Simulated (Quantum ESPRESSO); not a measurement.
## Bands by layer and vacuum level of monolayer InSe, strain +2 %

How far below the vacuum do the levels of monolayer InSe, strain +2 % lie, and where along the normal do they sit? Spin–orbit coupling is left out of the bands unless a step names it.

Program: Quantum ESPRESSO 7.5. Level of theory: DFT, PBEsol, plane waves, ultrasoft GBRV pseudopotentials, scalar-relativistic. Results are calculated unless marked as measured.

Most raw output is cut from this account.

### 1. The structure

The cell holds 4 atoms: 2 Se and 2 In. Cell: a = 4.080 Å, b = 4.080 Å, c = 20.358 Å, α = 90.0°, β = 90.0°, γ = 120.0°. It derives from InSe. How the cell was made: sheets cut from a layered crystal; 1 sheet; biaxial strain (%): 2. Regions: L1, 1 atom (1 Se); L2, 1 atom (1 In); L3, 1 atom (1 In); rest, 1 atom (1 Se). Vacuum lies along c.

### 2. Relaxing the atoms

Levels and vacuum steps follow bond lengths, so the atoms are relaxed first. A dispersion term is on.

relax.in

```
&control
  calculation = 'relax'
  prefix = 'pes'
  outdir = './tmp'
  pseudo_dir = './pp'
  tprnfor = .true.
  nstep = 45
  forc_conv_thr = 0.00117
/
&system
  ibrav = 0
  nat = 4
  ntyp = 2
  ecutwfc = 40.0
  ecutrho = 200.0
  occupations = 'smearing'
  nbnd = 27
  smearing = 'fd'
  degauss = 0.00147
  vdw_corr = 'dft-d3'
  dftd3_version = 4
/
&electrons
  conv_thr = 2.4e-08
  mixing_beta = 0.3
  electron_maxstep = 120
  mixing_mode = 'local-TF'
/
&ions
/
ATOMIC_SPECIES
Se 78.9710 se_pbesol_v1.uspp.F.UPF
In 114.8180 in_pbesol_v1.4.uspp.F.UPF
CELL_PARAMETERS angstrom
 4.080000000 0.000000000 0.000000000
 -2.040000000 3.533383647 0.000000000
 0.000000000 0.000000000 20.357712000
ATOMIC_POSITIONS crystal
Se 0.333333333 0.666666667 0.631589247
In 0.666666667 0.333333333 0.569360054
In 0.666666667 0.333333333 0.430805780
Se 0.333333333 0.666666667 0.368410753
K_POINTS automatic
6 6 1 0 0 0
```

Started as:

```sh
> OMP_NUM_THREADS=1 mpirun -n 4 pw.x -nk 4 -in relax.in > relax.out
```

The job ended after 2.5 min (4 MPI ranks of Arm Neoverse V1, shared host; 9.9 min of CPU time).

The steps of the relaxation:

```
step  energy less that of the first step (eV)  largest force (eV/Å)
   1                                   0.0000                0.2729
   2                                  -0.0028                0.2429
   3                                  -0.0057                0.2127
   4                                  -0.0095                0.1710
   5                                  -0.0143                0.1174
   6                                  -0.0189                0.0818
   7                                  -0.0204                0.0443
   8                                  -0.0205                0.0296
```

The atoms that moved most (Å):

```
atom     dx     dy      dz  length
 Se4  0.000  0.000   0.074   0.074
 Se1  0.000  0.000  -0.071   0.071
 In2  0.000  0.000  -0.030   0.030
 In3  0.000  0.000   0.028   0.028
```

The relaxed structure:

```xyz
4
Lattice="4.0800 0.0000 0.0000 -2.0400 3.5334 0.0000 0.0000 0.0000 20.3577" Properties=species:S:1:pos:R:3
Se    0.0000    2.3556   12.7865
In    2.0400    1.1778   11.5605
In    2.0400    1.1778    8.7979
Se    0.0000    2.3556    7.5739
```

This step gave:

```
free energy       : -4805.1056 eV
Fermi energy      : -0.6210 eV
gap on the k-mesh : 1.243 eV
```

The relaxation ends 5.1 meV an atom lower, with a largest force of 0.030 eV/Å.

### 3. Self-consistent run

The self-consistent run comes first.

scf.in

```
&control
  calculation = 'scf'
  prefix = 'pes'
  outdir = './tmp'
  pseudo_dir = './pp'
  tprnfor = .true.
/
&system
  ibrav = 0
  nat = 4
  ntyp = 2
  ecutwfc = 40.0
  ecutrho = 200.0
  occupations = 'smearing'
  nbnd = 27
  smearing = 'fd'
  degauss = 0.00147
/
&electrons
  conv_thr = 2.4e-08
  mixing_beta = 0.3
  electron_maxstep = 120
  mixing_mode = 'local-TF'
/
ATOMIC_SPECIES
Se 78.9710 se_pbesol_v1.uspp.F.UPF
In 114.8180 in_pbesol_v1.4.uspp.F.UPF
CELL_PARAMETERS angstrom
 4.080000200 0.000000000 0.000000000
 -2.040000100 3.533382170 0.000000000
 0.000000000 0.000000000 20.357711790
ATOMIC_POSITIONS crystal
Se 0.333333330 0.666666670 0.628093070
In 0.666666670 0.333333330 0.567867860
In 0.666666670 0.333333330 0.432164450
Se 0.333333330 0.666666670 0.372040450
K_POINTS automatic
6 6 1 0 0 0
```

Started as:

```sh
> OMP_NUM_THREADS=1 mpirun -n 4 pw.x -nk 4 -in scf.in > scf.out
```

Run time: 25 s. Hardware: 4 MPI ranks; 98 s of CPU time.

Numbers from this step:

```
free energy  : -4804.3325 eV
Fermi energy : -0.6208 eV
```

### 4. Planar potential and vacuum level

pp.x writes the bare plus Hartree potential and average.x takes its planar mean, whose flat part in the vacuum is the vacuum level.

pp.in

```
&inputpp
  prefix = 'pes'
  outdir = './tmp'
  filplot = 'v.dat'
  plot_num = 11
/
```

average.in

```
1
v.dat
1.0
400
3
3.779
```

Started as:

```sh
> OMP_NUM_THREADS=1 pp.x -in pp.in > pp.out
> OMP_NUM_THREADS=1 average.x < average.in > average.out
```

Run time: 2.3 s. Hardware: 1 MPI rank.

Numbers from this step:

```yaml
ionisation_potential_upper_face: 5.870 eV
upper_vacuum_level_less_the_lowest_empty_level_kohn_sham_affinity: 4.627 eV
ionisation_potential_lower_face: 5.870 eV
```

The planar mean, electrostatic potential oscillates, so the rows of the table below give means over windows of 1 Å about each position, cut where the curve ends. Its maxima inside the range that stand out by 2 % of the span (Å: eV): 8.2: -7.70, 10.2: 3.13, 12.1: -7.66. Its minima: 7.6: -9.90, 8.7: -9.01, 11.7: -9.00, 12.7: -9.89.

From the valence-band maximum. Table of planar mean, electrostatic potential by z; means over each step:

z (Å), planar mean, electrostatic potential (eV) and a bar from the least value:
```
        0       5.87 ##############################
        1       5.87 ##############################
        2       5.87 ##############################
        3       5.87 ##############################
        4       5.87 ##############################
        5       5.84 ##############################
        6       5.36 #############################
        7      -1.63 ###############
        8      -8.73 
        9      -6.86 ####
       10       2.03 ######################
       11      -3.49 ###########
       12      -8.41 #
       13      -6.22 #####
       14       4.42 ###########################
       15       5.80 ##############################
       16       5.87 ##############################
       17       5.87 ##############################
       18       5.87 ##############################
       19       5.87 ##############################
       20       5.87 ##############################
```

### 5. Bands by layer

The bands are solved at chosen points on the fixed potential, and their plane-wave coefficients give each state's share by layer.

bands.in

```
&control
  calculation = 'bands'
  prefix = 'pes'
  outdir = './tmp'
  pseudo_dir = './pp'
  verbosity = 'high'
/
&system
  ibrav = 0
  nat = 4
  ntyp = 2
  ecutwfc = 40.0
  ecutrho = 200.0
  occupations = 'smearing'
  nbnd = 27
  smearing = 'fd'
  degauss = 0.00147
/
&electrons
  conv_thr = 2.4e-08
  mixing_beta = 0.3
  electron_maxstep = 120
  mixing_mode = 'local-TF'
  diago_full_acc = .true.
/
ATOMIC_SPECIES
Se 78.9710 se_pbesol_v1.uspp.F.UPF
In 114.8180 in_pbesol_v1.4.uspp.F.UPF
CELL_PARAMETERS angstrom
 4.080000200 0.000000000 0.000000000
 -2.040000100 3.533382170 0.000000000
 0.000000000 0.000000000 20.357711790
ATOMIC_POSITIONS crystal
Se 0.333333330 0.666666670 0.628093070
In 0.666666670 0.333333330 0.567867860
In 0.666666670 0.333333330 0.432164450
Se 0.333333330 0.666666670 0.372040450
K_POINTS crystal
48
 0.33333333 0.33333333 0.00000000 1
 0.31666667 0.31666667 0.00000000 1
 0.30000000 0.30000000 0.00000000 1
 0.28333333 0.28333333 0.00000000 1
 0.26666667 0.26666667 0.00000000 1
 0.25000000 0.25000000 0.00000000 1
 ! [... 40 more points ...]
 0.36666667 0.26666667 0.00000000 1
 0.35000000 0.30000000 0.00000000 1
```

Started as:

```sh
> OMP_NUM_THREADS=1 mpirun -n 4 pw.x -nk 4 -in bands.in > bands.out
```

Elapsed: 63 s, on 4 MPI ranks.

A(k,E), total over k along the path and E. Zero: valence-band maximum.

Values in eV⁻¹, 12 rows by 16 columns, each cell a mean:
```
0.82 0.74 0.90 1.39 1.19 1.49 1.72 1.68 1.52 1.82 1.81 1.74 1.71 2.12 1.38 0.85
1.12 1.22 1.43 1.45 1.61 0.87 0.28 0.45 1.01 0.48 0.33 0.37 0.44 0.41 0.76 1.10
1.09 1.08 0.88 0.85 0.93 0.85 0.90 0.88 1.01 1.49 1.56 1.45 1.39 1.54 1.35 1.10
0.14 0.13 0.12 0.14 0.21 0.69 0.93 0.88 0.39 0.21 0.28 0.41 0.48 0.26 0.15 0.14
0.11 0.12 0.18 0.37 0.60 0.70 0.77 0.73 0.66 0.48 0.25 0.16 0.15 0.13 0.12 0.11
0.52 0.82 0.90 0.82 1.07 2.15 3.34 2.77 1.60 1.07 1.02 0.94 0.75 0.71 0.63 0.50
2.00 1.36 1.42 2.24 2.40 1.79 0.71 1.23 2.12 2.17 2.33 2.46 2.63 2.25 1.80 2.03
1.17 1.98 2.12 1.29 0.83 0.58 0.62 0.60 0.66 1.06 1.06 1.10 1.16 1.56 1.78 1.16
1.05 0.58 0.35 0.72 0.82 0.56 0.44 0.48 0.71 0.85 0.45 0.27 0.22 0.25 0.55 1.05
0.84 0.86 0.88 0.51 0.26 0.20 0.18 0.19 0.23 0.35 0.79 0.81 0.65 0.68 0.78 0.84
0.96 0.92 0.84 0.77 0.74 0.75 0.76 0.76 0.74 0.75 0.82 0.93 1.05 1.04 0.99 0.97
0.15 0.13 0.10 0.08 0.07 0.07 0.08 0.07 0.07 0.07 0.09 0.15 0.20 0.19 0.16 0.15
```
Columns: k along the path (Å⁻¹) from 0 to 2.43; rows upwards: E (eV) from -7.01 to 4.92.

A(k,E), top over k along the path and E. Zero: valence-band maximum.

Ten even steps from '_' (0.01 eV⁻¹) to '@' (2.09 eV⁻¹), each cell a mean:
```
________....::::::..::------::::::--==--::::....::----..____
............::..........__......::......::::------::........
______........::--::__________....__________________________
::::::::----::::....::______..::::..________________..::::::
........____....::....::::::....::------::::....::--::......
__________________........__..::..____....::::::::..________
____________________..::::::..______________________________
________________________..__________________________________
________________..................__________________________
________..........::::--==--::::::::::....__________________
__........____..::==**@@@@@@##++--::......::..............__
----::::::..--++++++++::..::++++==++++++========------------
::::::::--++**====--..______..::==----====++++++++++--::::::
....--++++==::::..______________..::::........::::----::....
------::......__....::::::::::....__................::------
::....______..::....____________..::..__________________..::
__________..::..____________________....____________________
....::::::..__________________________..::::................
................__________________..........::::::::::......
..........______________________________....................
____________________________________________________________
____________________________________________________________
```
Columns: k along the path (Å⁻¹) from 0 to 2.43; rows upwards: E (eV) from -7.01 to 4.92.

A(k,E), middle over k along the path and E. Zero: valence-band maximum.

Values in eV⁻¹, 12 rows by 16 columns, each cell a mean:
```
0.36 0.30 0.31 0.38 0.35 0.52 0.59 0.59 0.48 0.50 0.54 0.55 0.55 0.71 0.50 0.37
0.45 0.49 0.55 0.51 0.47 0.21 0.06 0.10 0.26 0.13 0.09 0.10 0.12 0.12 0.29 0.44
0.51 0.47 0.32 0.22 0.16 0.12 0.13 0.12 0.17 0.37 0.42 0.39 0.38 0.47 0.53 0.51
0.06 0.05 0.04 0.04 0.04 0.08 0.10 0.10 0.06 0.05 0.08 0.12 0.13 0.08 0.05 0.06
0.03 0.04 0.05 0.10 0.14 0.13 0.11 0.12 0.14 0.12 0.07 0.04 0.04 0.04 0.03 0.03
0.18 0.29 0.28 0.20 0.15 0.17 0.21 0.19 0.16 0.19 0.27 0.29 0.24 0.24 0.22 0.17
0.50 0.26 0.17 0.21 0.18 0.11 0.04 0.07 0.15 0.18 0.22 0.28 0.36 0.36 0.40 0.51
0.16 0.32 0.34 0.19 0.10 0.09 0.11 0.10 0.08 0.15 0.22 0.27 0.30 0.31 0.27 0.16
0.14 0.09 0.05 0.09 0.12 0.10 0.08 0.09 0.12 0.11 0.07 0.06 0.05 0.05 0.09 0.14
0.09 0.10 0.11 0.11 0.10 0.09 0.08 0.08 0.09 0.10 0.12 0.09 0.07 0.08 0.09 0.09
0.25 0.26 0.29 0.33 0.38 0.42 0.43 0.43 0.40 0.36 0.31 0.27 0.25 0.25 0.25 0.25
0.04 0.04 0.03 0.03 0.03 0.03 0.04 0.03 0.03 0.03 0.03 0.04 0.05 0.05 0.04 0.04
```
Columns: k along the path (Å⁻¹) from 0 to 2.43; rows upwards: E (eV) from -7.01 to 4.92.

Peaks of A(k,E) at the labelled points: for each region the eleven nearest the zero at most, each over 6 % of that point's highest, and the highest may be left out; weight and spread sum the levels within three half widths or 0.3 eV, so near peaks share levels. Peaks of the spectral function, the first 40 of 69 rows:

```
point  weight on  E (eV)  A (1/eV)  weight near the peak  rms spread of levels (eV)
    K      total   -5.67     1.711                     1                          0
    K      total   -4.83     1.741                     1                          0
    K      total   -3.27      2.12                     2                      0.172
    K      total   -2.99     2.142                     2                      0.172
    K      total   -1.85     2.044                     2                      0.252
    K      total   -1.29     2.914                     3                      0.287
    K      total    2.55     1.831                     2                      0.282
    K      total    3.09     1.879                     2                      0.282
    K      total    4.01     1.767                     1                          0
    K        top   -5.67     0.553                 0.315                          0
    K        top   -4.83     0.756                 0.442                          0
    K        top   -3.27     0.869                 0.855                      0.171
    K        top   -2.99      0.94                 0.855                      0.171
    K        top   -1.85     0.751                 0.795                      0.252
    K        top   -1.33     1.018                 1.035                      0.279
    K        top    2.55     0.402                 0.532                      0.274
    K        top    3.09     0.587                 0.532                      0.274
    K        top    4.01     0.393                 0.211                          0
    K     middle   -5.67     0.502                 0.307                          0
    K     middle   -4.85     0.173                 0.085                          0
    K     middle   -3.29     0.288                 0.222                      0.163
    K     middle   -1.85     0.434                 0.306                      0.235
    K     middle   -1.19     0.935                 0.604                      0.063
    K     middle    2.53     0.948                 0.839                      0.268
    K     middle    3.09     0.608                 0.839                      0.268
    K     middle    4.01     0.941                 0.557                          0
    Γ      total   -5.41     1.619                     1                          0
    Γ      total   -3.01     1.667                     1                          0
    Γ      total   -0.73     6.245                     4                      0.045
    Γ      total   -0.11     2.237                     3                      0.284
    Γ      total    1.25     1.764                     1                          0
    Γ      total    2.41     1.724                     1                          0
    Γ      total    4.67     3.476                     2                          0
    Γ        top   -5.41     0.298                  0.18                          0
    Γ        top   -3.01      0.63                 0.377                          0
    Γ        top   -0.71     2.937                 1.892                      0.045
    Γ        top   -0.11     0.922                 1.417                      0.268
    Γ        top    1.25      0.76                 0.432                          0
    Γ        top    2.41     0.718                 0.419                          0
    Γ        top    4.67      0.97                 0.551                          0
```

States with weight above 0.08 nearest the zero at K of the zone, within the window kept, -5.8 to 4.9 eV (levels that the program groups as degenerate share a row):

```
E (eV)  weight, total  weight, top  weight, middle
 -5.68           1.00         0.32            0.31
 -4.84           1.00         0.44            0.09
 -3.31           1.00         0.40            0.15
 -2.96           1.00         0.46            0.07
 -1.86           1.00         0.37            0.21
 -1.35           1.00         0.43            0.10
 -1.18           1.00         0.24            0.51
  2.54           1.00         0.20            0.55
  3.10           1.00         0.33            0.29
  4.02           1.00         0.21            0.56
```

States with weight above 0.08 nearest the zero at Γ of the zone, within the window kept, -5.8 to 4.9 eV (levels that the program groups as degenerate share a row):

```
E (eV)  weight, total  weight, top  weight, middle
 -5.42           1.00         0.18            0.58
 -3.00           1.00         0.38            0.19
 -0.77           2.00         0.86            0.09
 -0.68           2.00         1.03            0.06
 -0.08           1.00         0.39            0.20
  1.24           1.00         0.43            0.09
  2.41           1.00         0.42            0.15
  4.67           2.00         0.55            0.77
```

States with weight above 0.08 nearest the zero at M of the zone, within the window kept, -5.8 to 4.9 eV (levels that the program groups as degenerate share a row):

```
E (eV)  weight, total  weight, top  weight, middle
 -4.99           1.00         0.44            0.09
 -2.61           1.00         0.31            0.34
 -1.81           1.00         0.42            0.09
 -1.61           1.00         0.48            0.05
 -1.60           1.00         0.42            0.12
 -1.00           1.00         0.29            0.40
  2.12           1.00         0.28            0.36
  2.17           1.00         0.40            0.18
  4.13           1.00         0.33            0.26
  4.41           1.00         0.35            0.29
```

### 6. Results

```
ionisation potential          : 5.87 eV
electron affinity (Kohn–Sham) : 4.63 eV
```

The valence top of monolayer InSe, strain +2 % lies 5.87 eV below the vacuum and the lowest empty level 4.63 eV. The gap on the path is indirect, from a point between K and Γ to Γ. The strain counts from the parent's lattice, not from this functional's own. Spin–orbit coupling is left out, which matters for the heavy atoms here. The affinity uses the Kohn–Sham gap, which is too small, so the true affinity is lower and the true ionisation potential usually higher.

[Logs are printed without paths, hosts, clocks, repeated set-up lines and the standing remarks that a program may print on its own settings, such as how far it seeks lower states.]

[Hosts, paths, dates, database ids (printed as entryN), source tags and the programs' standing remarks are cut or masked in the printed files.]

[Maps of the electrostatic potential energy from the unnamed code leave out the sawtooth potential of an applied field or a dipole correction, so their vacuum need not be flat; work functions include it.]
